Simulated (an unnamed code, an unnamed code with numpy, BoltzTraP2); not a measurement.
# MnI2: gap and masses at several levels of theory

Aim: how much do the gap and the masses of MnI2 depend on the level of theory, and what does each level cost?

Main program and level: unnamed code; DFT PBEsol, scalar-relativistic, plane waves, PAW, in the first sound run; inputs show where later runs differ.

The database entry behind the starting cell has ideal inner coordinates that were not refined, so it need not match the best structure at ambient conditions.

## 1. The starting structure

It takes space group P-3m1 (No. 164, trigonal). The conventional cell has a = 4.160 Å, b = 4.160 Å, c = 6.820 Å, α = 90.00°, β = 90.00°, γ = 120.00°. Nearest to Mn lie 6 I at 2.95 Å. I has 3 Mn at 2.95 Å nearest. Farther neighbours and most contacts between anions are not listed.

## 2. The cell as tabulated

The cell keeps its given size, so that the results do not carry the functional's error in volume. The ions relax in it.

Input file input.yaml:

```yaml
crystal:
  lattice:
    - [4.16, 0.0, 0.0]
    - [-2.08, 3.602666, 0.0]
    - [0.0, 0.0, 6.82]
  atoms:
    - { symbol: Mn, position: [0.0, 0.0, 0.0], spin: 4.93 }
    - { symbol: I, position: [0.333333, 0.666667, 0.25] }
    - { symbol: I, position: [0.666667, 0.333333, 0.75] }
kpoints:
  mp_grid: { grid: [9, 9, 4] }
hamiltonian:
  xc: pbesol
scf:
  occupations: { method: gaussian, width: 0.02 }
output:
  forces: true
  stress: true
  eigenvalues: true
  populations: true
  write_density: true
  write_potential: true
  elf: true
  volumetric_format: npy
magnetization:
  spin_polarized: true
relax:
  adjacent_minimum: "off"
  f_tol: 0.001
  max_steps: 60
```

Launch:

```sh
dft run input.yaml --threads 2 --pin off --max-ram 5120MiB --backend cpu --events-out ev --progress --plain --runs-dir out
```

Numbers of over 12 decimals in the logs are rounded to 6 here.

Output:

```text
[...]
atoms:
    - { symbol: Mn, position: [0, 0, 0.0] }
    - { symbol: I, position: [0.333333, 0.666667, 0.234277] }
    - { symbol: I, position: [0.666667, 0.333333, 0.765723] }
--- Löwdin populations: 3 sites ---
  site symbol       q [e]    m [muB]
     0     Mn     14.0394     4.5943
     1      I     17.3797     0.1819
     2      I     17.3797     0.1819
  spilling = 0.004105 (of n_electrons = 49.000000)
[key lines of the parts left out:]
SCF converged after 6 iterations
Magnetization: 5.0000 μB (27.0000 up, 22.0000 down)
Free energy (F): -18734.334703 eV
Fermi energy:    7.018278 eV
P = ⅓ Tr σ = -0.8940 GPa (-8.940 kbar)
```

Run time: 13 s. Hardware: 2 threads of AMD EPYC 9R45, shared host; peak memory 0.62 GiB.

Relaxation path:

```tsv
step	energy less that of the first step (eV)	largest force component (eV/Å)
1	0.0000	0.5328
2	-0.0313	0.3937
3	-0.0579	0.0534
4	-0.0584	0.0038
5	-0.0585	0.0004
```

The run keeps the 12 symmetry operations that it works with, so distortions that break them were not tested.

The atoms that moved most (Å):

```tsv
atom	dx	dy	dz	length
I2	0.000	0.000	-0.107	0.107
I3	0.000	0.000	0.107	0.107
```

Final coordinates:

```cif
data_structure
_symmetry_space_group_name_H-M 'P 1'
_symmetry_Int_Tables_number 1
_cell_length_a 4.1600
_cell_length_b 4.1600
_cell_length_c 6.8200
_cell_angle_alpha 90.000
_cell_angle_beta 90.000
_cell_angle_gamma 120.000
_cell_volume 102.21
loop_
_atom_site_label
_atom_site_type_symbol
_atom_site_fract_x
_atom_site_fract_y
_atom_site_fract_z
_atom_site_occupancy
Mn1 Mn 0.00000 0.00000 0.00000 1
I2 I 0.33333 0.66667 0.23428 1
I3 I 0.66667 0.33333 0.76572 1
```

This step gave:

```
free energy                         : -18734.3347 eV
magnetization                       : 5.000 μB
absolute magnetization              : 5.000 μB
site moments                        : 4.432, 0.1045, 0.1045 μB
pressure                            : -0.8940 GPa
energy per atom                     : -6244.7782 eV
volume per atom                     : 34.07 Å³
gap by spin                         : 2.657, 1.805 eV
VBM k                               : 0, 0, -0.5
CBM k                               : 0, 0.4444, 0
gap on the ground-state mesh        : 1.046 eV
direct gap on the ground-state mesh : 1.159 eV
```

The relaxation ends 19 meV an atom lower, with a largest force component of 3.8e-4 eV/Å.

## 3. Effective masses

The curvature is taken from levels at small steps around each extremum, in 13 directions and at two step lengths.

Input file input.yaml:

```yaml
crystal:
  lattice:
    - [4.1600001849, 0.0, 0.0]
    - [-2.0800000925, 3.6026658399, 0.0]
    - [0.0, 0.0, 6.82]
  atoms:
    - { symbol: Mn, position: [0.0, 0.0, 0.0], spin: 4.88 }
    - { symbol: I, position: [0.3333333333, 0.6666666667, 0.2342770338], spin: 0.11 }
    - { symbol: I, position: [0.6666666667, 0.3333333333, 0.7657229662], spin: 0.11 }
kpoints:
  mp_grid: { grid: [9, 9, 4] }
hamiltonian:
  xc: pbesol
scf:
  occupations: { method: gaussian, width: 0.01 }
  n_extra_bands: 9
output:
  eigenvalues: true
  populations: true
  eigenstates:
    kpoints:
      - [0.0, -0.5, 0.0]
      - [0.005296677, -0.502648338, 0.0]
      - [0.0, -0.495412943, 0.0]
      - [0.0, -0.5, 0.008683494]
      - [0.003745316, -0.498629119, 0.0]
      - [0.003745316, -0.505116197, 0.0]
      - [0.003745316, -0.501872658, 0.006140157]
      - [0.003745316, -0.501872658, -0.006140157]
      [... 257 more points cut here ...]
magnetization:
  spin_polarized: true
checkpoint:
  read: start.run
  write: ck
  compress: false
  write_wavefunctions: false
  write_every: 100000
```

Output:

```text
[...]
k-point 2 ↑: bands = [... 21 lower, 4.2098, 4.3087, 5.3178, 5.3178, 6.4957, 6.4957, 10.2932, 10.3361, ... 5 higher]
  k-point 42 ↓: bands = [... 21 lower, 4.7147, 7.9912, 8.1700, 8.1700, 8.8447, 8.8447, 11.6361, 12.0593, ... 5 higher]
--- Löwdin populations: 3 sites ---
  site symbol       q [e]    m [muB]
     0     Mn     14.0394     4.5943
     1      I     17.3797     0.1819
     2      I     17.3797     0.1819
  spilling = 0.004105 (of n_electrons = 49.000000)
[key lines of the parts left out:]
SCF converged after 3 iterations
Magnetization: 5.0000 μB (27.0000 up, 22.0000 down)
Free energy (F): -18734.334710 eV
Fermi energy:    7.018428 eV
```

It took 9.5 s on 2 threads; peak memory 1 GiB; 19 s of CPU time.

Numbers from this step:

```yaml
gap: 1.036 eV
least_direct_gap_at_the_extrema: 1.149 eV
```

Principal masses from central differences at 0.008 and 0.03 1/Å; none where several bands meet, where no mass tensor could be fitted or where the gap at the point is too small for a parabola. Band extrema:

```tsv
band	point	k1	k2	k3	valleys in the zone	degeneracy	E - E_VBM (eV)	direct gap there (eV)	m1 (m_e)	m2 (m_e)	m3 (m_e)	DOS mass of one valley (m_e)	conductivity mass (m_e)	non-parabolicity (1/eV)
conduction	M	0	-0.5	0	3	1	1.036	1.149	0.457	3.77	21.3	3.32	1.2	-
conduction	L	0	-0.5	-0.5	3	1	1.044	1.374	-	-	-	-	-	-
conduction	A	0	0	-0.5	1	2	1.296	1.296	-	-	-	-	-	-
valence	A	0	0	-0.5	1	2	0	1.296	-	-	-	-	-	-
valence	M	0	-0.5	0	3	1	-0.1124	1.149	-	-	-	-	-	-
```

The refined gap is 1.036 eV, 9 meV under the value on the ground-state mesh, which misses an extremum. Spin–orbit coupling is left out, and with these heavy atoms it can move the edges and change the masses.

## 4. Self-consistent run, r2SCAN

The same cell under r2SCAN, with the cutoff that its files recommend.

This step: DFT r2SCAN, scalar-relativistic, plane waves, PAW (unnamed code).

input.yaml, the sections that differ from step 3:

```yaml
hamiltonian:
  xc: r2scan
scf:
  occupations: { method: gaussian, width: 0.01 }
output:
  forces: true
  stress: true
  eigenvalues: true
  populations: true
# crystal, kpoints, magnetization: as in step 3
# checkpoint: removed
```

Output:

```text
[...]
Crystal: 3 atoms, lattice volume = 102.212 Å³
Basis set: ecut = 500 eV, 2587 PW (Γ), exchange–correlation on 128×128×200 points (64 copies of the dense FFT grid, shifted against one another)
Bands: 33, of which v1, the nominal top of the filled ones, is band 25 counted from 1 (24 counted from 0)
Symmetry: 12 space group operations
[...]
k-point 42 ↓: bands = [... 21 lower, 4.5720, 8.8069, 8.9930, 8.9930, 9.5639, 9.5639, 12.2595, 12.6339, ... 4 higher]
--- Löwdin populations: 3 sites ---
  site symbol       q [e]    m [muB]
     0     Mn     13.9294     4.6870
     1      I     17.4426     0.1435
     2      I     17.4426     0.1435
  spilling = 0.003782 (of n_electrons = 49.000000)
[key lines of the parts left out:]
SCF converged after 15 iterations
Magnetization: 5.0000 μB (27.0000 up, 22.0000 down)
Free energy (F): -18962.511547 eV
Fermi energy:    7.197181 eV
P = ⅓ Tr σ = 1.1809 GPa (11.809 kbar)
```

Elapsed: 9.3 s, on 2 threads; peak memory 0.85 GiB.

Numbers from this step:

```
free energy                         : -18962.5115 eV
absolute magnetization              : 5.006 μB
site moments                        : 4.548, 0.08541, 0.08541 μB
pressure                            : 1.181 GPa
energy per atom                     : -6320.8372 eV
gap by spin                         : 3.252, 2.673 eV
gap on the ground-state mesh        : 2.083 eV
direct gap on the ground-state mesh : 2.195 eV
```

At this level the gap is 2.08 eV on the k-mesh of the self-consistent run, which can miss the band edges. The cell carries a net spin moment of 5.00 μB and an absolute one of 5.01 μB.

## 5. Curvature at the band edges, r2SCAN

Input file input.yaml:

```yaml
crystal:
  lattice:
    - [4.1600001849, 0.0, 0.0]
    - [-2.0800000925, 3.6026658399, 0.0]
    - [0.0, 0.0, 6.82]
  atoms:
    - { symbol: Mn, position: [0.0, 0.0, 0.0], spin: 5.0 }
    - { symbol: I, position: [0.3333333333, 0.6666666667, 0.2342770338] }
    - { symbol: I, position: [0.6666666667, 0.3333333333, 0.7657229662] }
kpoints:
  mp_grid: { grid: [9, 9, 4] }
hamiltonian:
  xc: r2scan
scf:
  occupations: { method: gaussian, width: 0.01 }
  n_extra_bands: 9
output:
  eigenvalues: true
  populations: true
  eigenstates:
    kpoints:
      - [0.0, -0.5, 0.0]
      - [0.005296677, -0.502648338, 0.0]
      - [0.0, -0.495412943, 0.0]
      - [0.0, -0.5, 0.008683494]
      - [0.003745316, -0.498629119, 0.0]
      - [0.003745316, -0.505116197, 0.0]
      - [0.003745316, -0.501872658, 0.006140157]
      - [0.003745316, -0.501872658, -0.006140157]
      [... 151 more points cut here ...]
magnetization:
  spin_polarized: true
checkpoint:
  read: start.run
  write: ck
  compress: false
  write_wavefunctions: false
  write_every: 100000
```

Output:

```text
[...]
k-point 2 ↑: bands = [... 21 lower, 3.7855, 4.0532, 5.1389, 5.1389, 6.1556, 6.1556, 10.7511, 10.8174, ... 5 higher]
  k-point 42 ↓: bands = [... 21 lower, 4.5720, 8.8069, 8.9930, 8.9930, 9.5638, 9.5638, 12.2595, 12.6339, ... 5 higher]
--- Löwdin populations: 3 sites ---
  site symbol       q [e]    m [muB]
     0     Mn     13.9294     4.6870
     1      I     17.4426     0.1435
     2      I     17.4426     0.1435
  spilling = 0.003782 (of n_electrons = 49.000000)
[key lines of the parts left out:]
SCF converged after 3 iterations
Magnetization: 5.0000 μB (27.0000 up, 22.0000 down)
Free energy (F): -18962.511547 eV
Fermi energy:    7.197169 eV
```

The job ended after 13 s (2 threads; peak memory 1 GiB; 25 s of CPU time).

Numbers from this step:

| Quantity | Value |
| --- | --- |
| gap | 2.071 eV |
| least direct gap at the extrema | 2.183 eV |

Principal masses from central differences at 0.008 and 0.03 1/Å; none where several bands meet, where no mass tensor could be fitted or where the gap at the point is too small for a parabola. Band extrema:

```tsv
band	point	k1	k2	k3	valleys in the zone	degeneracy	E - E_VBM (eV)	direct gap there (eV)	m1 (m_e)	m2 (m_e)	m3 (m_e)	DOS mass of one valley (m_e)	conductivity mass (m_e)	non-parabolicity (1/eV)
conduction	M	0	-0.5	0	3	1	2.071	2.183	0.423	2.91	10.9	2.38	1.07	-
conduction	A	0	0	-0.5	1	2	2.41	2.41	-	-	-	-	-	-
valence	A	0	0	-0.5	1	2	0	2.41	-	-	-	-	-	-
```

The gap goes from 1.04 eV at the first level to 2.07 eV.

## 6. The levels side by side

This step: a comparison of the levels above (unnamed code with numpy post-processing).

Conductivity masses. Electrons: thermal values at 300 K, over all valleys and branches. Holes: thermal values at 300 K, over all valleys and branches. CPU times add up the ground-state, band and mass runs of each level on shared hosts; where the first level's ground state is a relaxation, they do not compare like with like.

```tsv
level	gap (eV)	VBM	CBM	electron conductivity mass (mₑ)	hole conductivity mass (mₑ)	CPU (s)
PBEsol, PAW	1.036	A	M	1.52	1.06	68
r2SCAN, PAW	2.071	A	M	1.32	1.07	83
```

## 7. Summary of results

```json
{
 "PBEsol, PAW": "gap 1.04 eV, A to M, electron conductivity mass 1.52 mₑ",
 "r2SCAN, PAW": "gap 2.07 eV, A to M, electron conductivity mass 1.32 mₑ"
}
```

In words: The electron mass spans 1.3 to 1.5 mₑ. At the common cell the levels leave pressures from -0.9 to 1.2 GPa; each relaxed on its own would give another gap. Every level here is semilocal, and such functionals tend to give gaps that are too small, so their spread is no measure of the error. All levels share one cell, so the differences come from the level of theory, with the cutoffs and files that go with it.

[Launcher and loader lines and one remark on files are left out of these logs.]

[Logs are printed without paths, hosts, clocks, repeated set-up lines and the standing remarks that a program may print on its own settings, such as how far it seeks lower states.]

[Hosts, paths, dates, database ids (printed as entryN), source tags and the programs' standing remarks are cut or masked in the printed files.]
